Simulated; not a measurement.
## Charge state +4 of P_i (4-fold void) in ZnP2O6 (C2/c)

Wanted: the geometry of P_i (4-fold void) at charge +4 in ZnP2O6 (C2/c), and the states that it brings. We take a cell of 72 host atoms with 1 P put in.

Main program and level: unnamed code; plane-wave PAW DFT, PBEsol; relaxation and single points of a defect supercell at fixed charge in a uniform background.

**1. Starting point**

The cell holds 73 atoms: 8 Zn, 17 P and 48 O. Its edges and angles: a = 10.196 Å, b = 9.464 Å, c = 13.214 Å, α = 50.2°, β = 61.9°, γ = 84.4°. It derives from ZnP2O6 (space group C2/c). Nearest the centre at fractional (0.968, 0.282, 0.218): P73 at 0.00 Å, O59 at 2.28 Å, O63 at 2.28 Å, O37 at 2.29 Å, O35 at 2.29 Å, O41 at 2.57 Å, O47 at 2.57 Å, P19 at 2.82 Å. The cell carries charge +4.

The host's dielectric constants go in as inputs: (2.92, 3.00, 2.95) for the electrons alone, principal values (6.01, 7.97, 7.97) with the ions, from a response run on this crystal (DFPT, PBEsol) at that run's own cell.

The cell's shortest repeat is 9.5 Å.

Spin is on, and the cell's moment is fixed at 1 μB.

**2. Geometry, PBEsol**

Random displacements of about 0.05 Å break the site symmetry at the start, so that the relaxation can reach a distorted minimum if there is one. Forces are taken at one point at (¼, ¼, ¼). The cell holds 4 electrons fewer than the neutral one, with a uniform background that keeps it neutral on the whole. The electron count is odd, so at least one spin is unpaired; this run locks the moment at 1 μB.

qp4_M1.relax/input.yaml

```yaml
crystal:
  lattice:
    - [-1.57311874, 8.8895514, 4.73855652]
    - [8.20324935, 0.0, 4.72032161]
    - [9.77636809, 8.8895514, -0.01823491]
  atoms:
    - { symbol: Zn, position: [0.18413438, 0.06586562, 0.43413438] }
    - { symbol: Zn, position: [0.18413438, 0.06586562, 0.93413438] }
    - { symbol: Zn, position: [0.68413438, 0.56586562, 0.43413438] }
    - { symbol: Zn, position: [0.68413438, 0.56586562, 0.93413438] }
    - { symbol: Zn, position: [0.31586562, 0.43413438, 0.06586562] }
    - { symbol: Zn, position: [0.31586562, 0.43413438, 0.56586562] }
    - { symbol: Zn, position: [0.81586562, 0.93413438, 0.06586562] }
    - { symbol: Zn, position: [0.81586562, 0.93413438, 0.56586562] }
    - { symbol: P, position: [0.21996011, 0.02428815, 0.18996191] }
    - { symbol: P, position: [0.21996011, 0.02428815, 0.68996191] }
    - { symbol: P, position: [0.71996011, 0.52428815, 0.18996191] }
    - { symbol: P, position: [0.71996011, 0.52428815, 0.68996191] }
    - { symbol: P, position: [0.43996191, 0.81578983, 0.46996011] }
    - { symbol: P, position: [0.43996191, 0.81578983, 0.96996011] }
    - { symbol: P, position: [0.93996191, 0.31578983, 0.46996011] }
    - { symbol: P, position: [0.93996191, 0.31578983, 0.96996011] }
    - { symbol: P, position: [0.28003989, 0.47571185, 0.31003809] }
    - { symbol: P, position: [0.28003989, 0.47571185, 0.81003809] }
    - { symbol: P, position: [0.78003989, 0.97571185, 0.31003809] }
    - { symbol: P, position: [0.78003989, 0.97571185, 0.81003809] }
    - { symbol: P, position: [0.06003809, 0.68421017, 0.03003989] }
    - { symbol: P, position: [0.06003809, 0.68421017, 0.53003989] }
    - { symbol: P, position: [0.56003809, 0.18421017, 0.03003989] }
    - { symbol: P, position: [0.56003809, 0.18421017, 0.53003989] }
    - { symbol: O, position: [0.14922366, 0.04332041, 0.10707652] }
    - { symbol: O, position: [0.14922366, 0.04332041, 0.60707652] }
    - { symbol: O, position: [0.64922366, 0.54332041, 0.10707652] }
    - { symbol: O, position: [0.64922366, 0.54332041, 0.60707652] }
    - { symbol: O, position: [0.35707652, 0.9503794, 0.39922366] }
    - { symbol: O, position: [0.35707652, 0.9503794, 0.89922366] }
    - { symbol: O, position: [0.85707652, 0.4503794, 0.39922366] }
    - { symbol: O, position: [0.85707652, 0.4503794, 0.89922366] }
    - { symbol: O, position: [0.35077634, 0.45667959, 0.39292348] }
    - { symbol: O, position: [0.35077634, 0.45667959, 0.89292348] }
    - { symbol: O, position: [0.85077634, 0.95667959, 0.39292348] }
    - { symbol: O, position: [0.85077634, 0.95667959, 0.89292348] }
    - { symbol: O, position: [0.14292348, 0.5496206, 0.10077634] }
    - { symbol: O, position: [0.14292348, 0.5496206, 0.60077634] }
    - { symbol: O, position: [0.64292348, 0.0496206, 0.10077634] }
    - { symbol: O, position: [0.64292348, 0.0496206, 0.60077634] }
    - { symbol: O, position: [0.19737733, 0.1471282, 0.22947686] }
    - { symbol: O, position: [0.19737733, 0.1471282, 0.72947686] }
    - { symbol: O, position: [0.69737733, 0.6471282, 0.22947686] }
    - { symbol: O, position: [0.69737733, 0.6471282, 0.72947686] }
    - { symbol: O, position: [0.47947686, 0.67601761, 0.44737733] }
    - { symbol: O, position: [0.47947686, 0.67601761, 0.94737733] }
    - { symbol: O, position: [0.97947686, 0.17601761, 0.44737733] }
    - { symbol: O, position: [0.97947686, 0.17601761, 0.94737733] }
    - { symbol: O, position: [0.09663667, 0.44198597, 0.40989305] }
    - { symbol: O, position: [0.09663667, 0.44198597, 0.90989305] }
    - { symbol: O, position: [0.59663667, 0.94198597, 0.40989305] }
    - { symbol: O, position: [0.59663667, 0.94198597, 0.90989305] }
    - { symbol: O, position: [0.15989305, 0.80148431, 0.34663667] }
    - { symbol: O, position: [0.15989305, 0.80148431, 0.84663667] }
    - { symbol: O, position: [0.65989305, 0.30148431, 0.34663667] }
    - { symbol: O, position: [0.65989305, 0.30148431, 0.84663667] }
    - { symbol: O, position: [0.40336333, 0.05801403, 0.09010695] }
    - { symbol: O, position: [0.40336333, 0.05801403, 0.59010695] }
    - { symbol: O, position: [0.90336333, 0.55801403, 0.09010695] }
    - { symbol: O, position: [0.90336333, 0.55801403, 0.59010695] }
    - { symbol: O, position: [0.34010695, 0.69851569, 0.15336333] }
    - { symbol: O, position: [0.34010695, 0.69851569, 0.65336333] }
    - { symbol: O, position: [0.84010695, 0.19851569, 0.15336333] }
    - { symbol: O, position: [0.84010695, 0.19851569, 0.65336333] }
    - { symbol: O, position: [0.02052314, 0.82398239, 0.05262267] }
    - { symbol: O, position: [0.02052314, 0.82398239, 0.55262267] }
    - { symbol: O, position: [0.52052314, 0.32398239, 0.05262267] }
    - { symbol: O, position: [0.52052314, 0.32398239, 0.55262267] }
    - { symbol: O, position: [0.30262267, 0.3528718, 0.27052314] }
    - { symbol: O, position: [0.30262267, 0.3528718, 0.77052314] }
    - { symbol: O, position: [0.80262267, 0.8528718, 0.27052314] }
    - { symbol: O, position: [0.80262267, 0.8528718, 0.77052314] }
    - { symbol: P, position: [0.968488, 0.281512, 0.218488] }
  host:
    repeats: [1, 1, 1]
    atoms:
      - { symbol: Zn, position: [0.18413438, 0.06586562, 0.43413438] }
      - { symbol: Zn, position: [0.18413438, 0.06586562, 0.93413438] }
      # ... 70 more atoms of the perfect host
total_charge: 4
basis:
  ecutwfc: 420
  xc_grid: 2
hamiltonian:
  xc: pbesol
kpoints:
  mp_grid: { grid: [1, 1, 1], shift: [0.25, 0.25, 0.25] }
magnetization:
  spin_polarized: true
  initial_magnetization: 1
  spin_locking: { lock_magnetization: hard }
scf:
  occupations: { method: fixed }
  max_iter: 60
output:
  forces: true
  charged_corrections:
    epsilon: [2.92, 3.0, 2.95]
    static_epsilon: [[6.07, 0.0, -0.33], [0.0, 7.97, 0.0], [-0.33, 0.0, 7.91]]
    defect_position: [0.968488, 0.281512, 0.218488]
relax:
  f_tol: 0.02
  max_steps: 80
  random_displacement: { amplitude: 0.05, seed: 4567 }
checkpoint:
  write: "../qp4_M1.relax.run"
  compress: false
  write_wavefunctions: true
  write_every: 100000
```

On the command line:

```console
dft run input.yaml --threads 4 --pin off --max-ram 7536MiB --backend cpu --events-out ev --progress --plain --runs-dir out
```

Numbers of over 12 decimals in the logs are rounded to 6 here.

What it wrote:

```text
[... repeated set-up lines and file paths are left out, and long positions are rounded to six places ...]
Engine: dft, aarch64-unknown-linux-gnu
Pseudopotentials: kind: paw
Pseudopotential: Zn, paw, valence charge 12, recommended cutoff 420 eV (normal), Zn.paw
Pseudopotential: P, paw, valence charge 5, recommended cutoff 420 eV (normal), P.paw
Pseudopotential: O, paw, valence charge 6, recommended cutoff 420 eV (normal), O.paw
Functional definition: PBEsol
  exchange = pbesol_x
  correlation = pbesol_c
Crystal: 73 atoms, lattice volume = 823.122 Å³
Basis set: ecut = 420 eV, 16069 PW (Γ), exchange–correlation on 144×128×180 points (8 copies of the dense FFT grid, shifted against one another)
Bands: 306, of which v1, the nominal top of the filled ones, is band 233 counted from 1 (232 counted from 0)
Symmetry: 1 space group operations
k-points: 1
Non-local potential: Zn, projectors of the file, l = 0: 2, l = 1: 2, l = 2: 3, l = 3: 1
Non-local potential: P, projectors of the file, l = 0: 2, l = 1: 2, l = 2: 2
Non-local potential: O, projectors of the file, l = 0: 2, l = 1: 2, l = 2: 1
PAW form: soft (Blöchl's): semilocal exchange-correlation on the pseudo side does not see the compensation charge
PAW frozen core: Zn, regenerated for the run's functional, and the local potential with it (the file was generated under x = pbe(κ = 0.804, μ = 0.219515), c = pbe(β = 0.066725))
PAW frozen core: P, regenerated for the run's functional, and the local potential with it (the file was generated under x = pbe(κ = 0.804, μ = 0.219515), c = pbe(β = 0.066725))
PAW frozen core: O, regenerated for the run's functional, and the local potential with it (the file was generated under x = pbe(κ = 0.804, μ = 0.219515), c = pbe(β = 0.066725))
PAW one-centre angular grid: Zn, 590 points (default); XC on 64 Gauss nodes
PAW one-centre angular grid: P, 110 points (default); XC on 64 Gauss nodes
PAW one-centre angular grid: O, 110 points (default); XC on 64 Gauss nodes
Initial density: superposition of atomic densities (chi_scale 0.1, normalization cell, long waves kept (reshape's long-wave potential 0.62 eV rms))
Starting moments: Σ|m| = 1 μB on 73 of 73 sites
Initial wavefunctions: pseudopotential atomic-orbital guess
Functional: x = pbesol(κ = 0.804, μ = 0.123457), c = pbesol(β = 0.046)
SCF iter   1: F=—  HF=-65849.672988 eV  |F-HF|=—  |Δ(HF+E_count)|=         —  Δρ=7.37e-2 (↑7.29e-2 ↓7.37e-2)  dr2=1.72e2  dr2_m=2.03e-1  M=1.000 μB ∫|m|=1.042 μB  β_m=0.30  ethr=3.10e-3  ⟨swp⟩=6.0  Hψ=1990  notcnv=0  defer=142
preconditioner: auto → Resta (q_TF=auto, 2.481 Å⁻¹)  ε∞=3.5  [insulator: Δε(μ)=0.048 eV  Ē_g=17.595 eV  n_scr=200 (ndim 8)  ℏωp=27.9 eV  f_vac=0.056  ε∞_Penn≈3.5]
spin=Collinear: Resta preconditioning applied to the charge; magnetization (m = ρ↑ − ρ↓) channel mixes plain (no charge-response kernel on spin).
SCF iter   2: F=—  HF=-65808.984678 eV  |F-HF|=—  |Δ(HF+E_count)|=    4.07e1  Δρ=3.98e-2 (↑3.84e-2 ↓3.98e-2)  dr2=5.32e1  dr2_m=1.93e-1  M=1.000 μB ∫|m|=1.083 μB  β_m=0.44  ethr=3.10e-3  ⟨swp⟩=3.5  Hψ=1098  notcnv=0  defer=143
SCF iter   3: F=—  HF=-65794.994295 eV  |F-HF|=—  |Δ(HF+E_count)|=    1.40e1  Δρ=3.00e-2 (↑2.29e-2 ↓3.00e-2)  dr2=3.68e1  dr2_m=3.63e-1  M=1.000 μB ∫|m|=1.326 μB  β_m=0.45  ethr=3.10e-3  ⟨swp⟩=3.5  Hψ=952  notcnv=0  defer=143
SCF iter   4: F=—  HF=-65793.360419 eV  |F-HF|=—  |Δ(HF+E_count)|=    1.63e0  Δρ=1.65e-2 (↑1.32e-2 ↓1.65e-2)  dr2=8.21e0  dr2_m=1.40e-1  M=1.000 μB ∫|m|=1.110 μB  β_m=0.44  ethr=3.10e-3  ⟨swp⟩=3.0  Hψ=1054  notcnv=0  defer=143
SCF iter   5: F=—  HF=-65792.191669 eV  |F-HF|=—  |Δ(HF+E_count)|=    1.17e0  Δρ=1.24e-2 (↑7.35e-3 ↓1.24e-2)  dr2=4.53e0  dr2_m=1.26e-1  M=1.000 μB ∫|m|=1.131 μB  β_m=0.43  ethr=1.76e-3  ⟨swp⟩=2.5  Hψ=876  notcnv=0  defer=143
SCF iter   6: F=—  HF=-65791.814815 eV  |F-HF|=—  |Δ(HF+E_count)|=   3.77e-1  Δρ=9.55e-3 (↑4.96e-3 ↓9.55e-3)  dr2=2.33e0  dr2_m=1.10e-1  M=1.000 μB ∫|m|=1.135 μB  β_m=0.46  ethr=9.74e-4  ⟨swp⟩=1.5  Hψ=629  notcnv=0  defer=143
SCF iter   7: F=—  HF=-65791.626506 eV  |F-HF|=—  |Δ(HF+E_count)|=   1.88e-1  Δρ=8.78e-3 (↑3.45e-3 ↓8.78e-3)  dr2=1.62e0  dr2_m=1.07e-1  M=1.000 μB ∫|m|=1.126 μB  β_m=0.43  ethr=5.01e-4  ⟨swp⟩=2.5  Hψ=486  notcnv=0  defer=143
SCF iter   8: F=—  HF=-65791.530557 eV  |F-HF|=—  |Δ(HF+E_count)|=   9.59e-2  Δρ=4.87e-3 (↑2.35e-3 ↓4.87e-3)  dr2=6.19e-1  dr2_m=2.84e-2  M=1.000 μB ∫|m|=1.135 μB  β_m=0.44  ethr=3.49e-4  ⟨swp⟩=2.0  Hψ=552  notcnv=0  defer=143
SCF iter   9: F=—  HF=-65791.692070 eV  |F-HF|=—  |Δ(HF+E_count)|=   1.62e-1  Δρ=1.62e-2 (↑1.46e-2 ↓1.62e-2)  dr2=1.63e1  dr2_m=1.24e-1  M=1.000 μB ∫|m|=1.161 μB  β_m=0.46  ethr=1.33e-4  ⟨swp⟩=3.0  Hψ=851  notcnv=0  defer=143  recentre
SCF iter  10: F=—  HF=-65791.521350 eV  |F-HF|=—  |Δ(HF+E_count)|=   1.71e-1  Δρ=3.45e-3 (↑2.16e-3 ↓3.45e-3)  dr2=4.63e-1  dr2_m=1.56e-2  M=1.000 μB ∫|m|=1.105 μB  β_m=0.43  ethr=1.33e-4  ⟨swp⟩=2.0  Hψ=633  notcnv=0  defer=143
SCF iter  11: F=—  HF=-65791.511784 eV  |F-HF|=—  |Δ(HF+E_count)|=   9.57e-3  Δρ=2.21e-3 (↑2.01e-3 ↓2.21e-3)  dr2=3.00e-1  dr2_m=2.74e-3  M=1.000 μB ∫|m|=1.104 μB  β_m=0.47  ethr=9.95e-5  ⟨swp⟩=2.0  Hψ=476  notcnv=0  defer=143
[...]
relax step  15: F+E_penalty+E_count = -65799.27326806 eV  Δ(F+E_penalty+E_count) = +2.591e-2 eV  max|allowed force component| = 3.872e-1 eV/Å  Δτ_max = 0.0666 Å  (8 SCF iters, dr2 threshold 2.64e-6 eV, rejected (line search))
relax step  16: F+E_penalty+E_count = -65799.30288576 eV  Δ(F+E_penalty+E_count) = -3.704e-3 eV  max|allowed force component| = 6.793e-2 eV/Å  Δτ_max = 0.0333 Å  (10 SCF iters, accepted)
relax step  17: F+E_penalty+E_count = -65799.30434708 eV  Δ(F+E_penalty+E_count) = -1.461e-3 eV  max|allowed force component| = 5.935e-2 eV/Å  Δτ_max = 0.0375 Å  (7 SCF iters, dr2 threshold 1.14e-6 eV, accepted)
relax step  18: F+E_penalty+E_count = -65799.30619126 eV  Δ(F+E_penalty+E_count) = -1.844e-3 eV  max|allowed force component| = 2.371e-2 eV/Å  Δτ_max = 0.0188 Å  (6 SCF iters, dr2 threshold 1.52e-6 eV, accepted)
[...]
relax step  19: F+E_penalty+E_count = -65799.30643164 eV  Δ(F+E_penalty+E_count) = -2.404e-4 eV  max|allowed force component| = 1.013e-2 eV/Å  Δτ_max = 0.0075 Å  (7 SCF iters, accepted)
NSCF: frozen V_eff on 1 k-points
the band table was solved once a step of the walk had ended and its energy, with any forces and stress, was formed, with the checks that follow a solve (2939 applications of the Hamiltonian). They found nothing against the state; [...]
SCF converged after 7 iterations
Stability checked in part: among states of this total moment the steps that led to this state did not find it unstable. No probe was made; neither looks for a lower state of another moment (fixed_total_moment; see scf.lower_state_search)
Magnetization: 1.0000 μB (233.0000 up, 232.0000 down)
Absolute magnetization: 1.0550 μB (∫|ρ↑−ρ↓|, with the PAW one-centre terms)
Spin contamination: 0.0023 ħ² per cell (⟨S²⟩ above its minimum at these occupations)
Per-site moments (μB) at R_I (Å): [(0.000237863, 0.780387), (0.000153594, 0.815077), (0.000122581, 0.814947), [... 70 left out ...]
Free energy (F): -65799.306432 eV
Harris-Foulkes:  -65799.306432 eV  (|F-HF|=5.22e-9)
Internal energy: -65799.306432 eV  (E = F + TS)
E sigma→0 (E₀):  -65799.306432 eV
Fermi energy:    4.999331 (↑ 4.999331, ↓ 4.646976) eV
--- Per-component energies (eV) ---
  E_band       = -1086.391316
  E_kinetic    = 10806.890532
  E_local      = -37825.481067  (includes V_loc(G=0)·N_el)
  E_nonlocal   = 7821.780098
  E_hartree    = 14579.140321
  E_xc         = -5596.776760
  E_vxc        = -5910.823455  (∫ρ·V_xc dr)
  E_paw        = -31137.864318  (= ΣΔE_a)
  E_vpaw       = -5137.154843  (= ΣTr[D̂ρ^β])
  E_aug_tail   = 0.116743  (compensation charges beyond the density's cutoff)
  E_ewald      = -24455.968273
  E_core_change = 8.856292  (= ΣΔE_core)
  E_smearing   = -0.000000  (= −TS)
  E_closure    = 0.000000  (closes the sum)
  E_deformation_potential = 52.390135  (in the stress; not in F)
  Σ components = -65799.306432   (vs F -65799.306432, Δ=0.00e0)
--- Forces (eV/Å), atoms counted from 1 ---
  atom   1  Zn     0.00310216    -0.00044808     0.00000145
  atom   2  Zn    -0.00146838     0.00023511    -0.00015963
  [... 16 atoms left out ...]
  atom  19  P      0.00150527     0.00309817    -0.00155612
  [... 1 atom left out ...]
  atom  21  P      0.00066536    -0.00643718     0.00197920
  [... 13 atoms left out ...]
  atom  35  O      0.00093272     0.00030696     0.00318852
  [... 1 atom left out ...]
  atom  37  O      0.00246584     0.00307082     0.00344930
  [... 3 atoms left out ...]
  atom  41  O     -0.00288998    -0.00006671     0.00106920
  [... 5 atoms left out ...]
  atom  47  O     -0.00216944     0.00001118    -0.00178304
  [... 2 atoms left out ...]
  atom  50  O     -0.00163439    -0.00137415    -0.00023749
  [... 8 atoms left out ...]
  atom  59  O      0.00014172     0.00222775     0.00244190
  [... 3 atoms left out ...]
  atom  63  O     -0.00160125    -0.00121000     0.00182102
  [... 9 atoms left out ...]
  atom  73  P      0.00334424    -0.00072911    -0.00059857
  max |Σ_I F_I| component: 5.17e-5 eV/Å
--- Charged-cell corrections in eV (Makov–Payne, q = +4.000 e, ε = [[6.070, 0.000, -0.330], [0.000, 7.970, 0.000], [-0.330, 0.000, 7.910]]) ---
  F (periodic)     = -65799.306432  (uncorrected; the corrections below are reported, never added to it)
  E_corr1          = +4.825174  (monopole, q²α_M/2ε̄L, of the cell on which ε is isotropic)
  F Makov-Payne    = -65794.481258  (F + E_corr1; no measured alignment; for a localised charge, not one spread in a band: unchecked)
  no potential alignment in this run, which stands beside a crystal: run the host's input off dft write-host-input, and read the two finished runs by dft place-levels (neither reads a slab, a wire or a sheet, whose cell leaves a vacuum)
--- Band table (eV) ---
  k-point 0 ↑: bands = ["-17.6488", "-17.2134", "-17.0772", "-17.0253", [... 298 left out ...] "15.4270", "15.5376", "15.6135", "15.6936"]
  k-point 0 ↓: bands = ["-17.5848", "-17.2000", "-17.0522", "-16.9918", [... 298 left out ...] "15.4418", "15.5452", "15.6238", "15.7049"]
--- Relaxed structure (19 steps of the walk, 16 accepted, 0 SCFs on fresh bases) ---
  F+E_penalty+E_count = -65799.30643164 eV   max|allowed force component| = 1.013e-2 eV/Å
  atoms:
    - { symbol: Zn, position: [0.206308, 0.044048, 0.456362] }
    - { symbol: Zn, position: [0.183976, 0.063940, 0.928832] }
    [... 16 atoms left out ...]
    - { symbol: P, position: [0.782333, 0.994988, 0.301569] }
    [... 1 atom left out ...]
    - { symbol: P, position: [0.051622, 0.671344, 0.032575] }
    [... 13 atoms left out ...]
    - { symbol: O, position: [0.867520, 1.022271, 0.368178] }
    [... 1 atom left out ...]
    - { symbol: O, position: [0.117988, 0.492020, 0.117732] }
    [... 3 atoms left out ...]
    - { symbol: O, position: [0.161279, 0.166694, 0.223629] }
    [... 5 atoms left out ...]
    - { symbol: O, position: [0.972855, 0.198685, 0.411581] }
    [... 2 atoms left out ...]
    - { symbol: O, position: [0.094819, 0.439153, 0.908012] }
    [... 8 atoms left out ...]
    - { symbol: O, position: [0.895271, 0.561824, 0.083329] }
    [... 3 atoms left out ...]
    - { symbol: O, position: [0.833131, 0.210169, 0.145368] }
    [... 9 atoms left out ...]
    - { symbol: P, position: [1.007878, 0.242039, 0.258096] }
```

Run time: 11 min. Hardware: 4 threads of Arm Neoverse V1, shared host; peak memory 2.9 GiB.

Relaxation path:

| step | energy less that of the first step (eV) | largest force component (eV/Å) |
| --- | --- | --- |
| 1 | 0.0000 | 7.2658 |
| 2 | -2.7278 | 4.3736 |
| 3 | -5.2788 | 2.7975 |
| 4 | -6.4737 | 1.2769 |
| 5 | -6.9972 | 1.4978 |
| 6 | -7.0113 | 5.3119 |
| 7 | -7.5820 | 0.6731 |
| 8 | -7.6776 | 0.3490 |
| 9 | -7.7420 | 0.2039 |
| 10 | -7.4803 | 0.5958 |
| 11 | -7.7878 | 0.1515 |
| 12 | -7.7165 | 0.3063 |
| 13 | -7.7933 | 0.2078 |
| 14 | -7.7948 | 0.1034 |
| 15 | -7.7689 | 0.3872 |
| 16 | -7.7985 | 0.0679 |
| 17 | -7.8000 | 0.0593 |
| 18 | -7.8018 | 0.0237 |
| 19 | -7.8021 | 0.0101 |

Relaxation steps 10, 12, 15 were tried and not accepted.

The atoms that moved most (Å, from the sites as typed, ahead of the random displacement, the mean shift of all atoms taken out):

| atom | dx | dy | dz | length |
| --- | --- | --- | --- | --- |
| P73 | -0.001 | 0.700 | -0.001 | 0.700 |
| O37 | -0.270 | -0.073 | -0.391 | 0.481 |
| O35 | 0.267 | -0.073 | 0.388 | 0.477 |
| Zn8 | 0.227 | 0.079 | -0.374 | 0.445 |
| Zn5 | -0.224 | 0.082 | 0.374 | 0.443 |
| O47 | -0.156 | -0.379 | 0.075 | 0.417 |
| O41 | 0.157 | -0.375 | -0.080 | 0.414 |
| Zn1 | 0.001 | 0.393 | 0.001 | 0.393 |

The largest force component ends at 0.0101 eV/Å, within the tolerance of 0.02 eV/Å. The energy fell by 7.80 eV, counted from the randomly displaced start.

Neighbours of P73 at the end:

| atom | distance (Å) |
| --- | --- |
| O41 | 1.639 |
| O47 | 1.640 |
| O37 | 1.798 |
| O35 | 1.798 |
| O63 | 2.944 |
| O59 | 2.946 |
| P9 | 3.017 |
| P15 | 3.019 |
| P19 | 3.029 |
| P21 | 3.029 |

Among the atoms that came to bonding distance: O35–P73 1.80 Å (from 2.29); O37–P73 1.80 Å (from 2.29); O41–P73 1.64 Å (from 2.57).

(Continued in part 2 of 2.)

[Logs are printed without paths, hosts, clocks, repeated set-up lines and the standing remarks that a program may print on its own settings, such as how far it seeks lower states.]

[Hosts, paths, dates, database ids (printed as entryN), source tags and the programs' standing remarks are cut or masked in the printed files.]

[A defect's name tells the site on which it was built; relaxed atoms can leave that site.]

[For some hosts the program warned that the k-mesh of the response run may be too coarse for force constants and the static dielectric constant; such warnings are not shown here.]
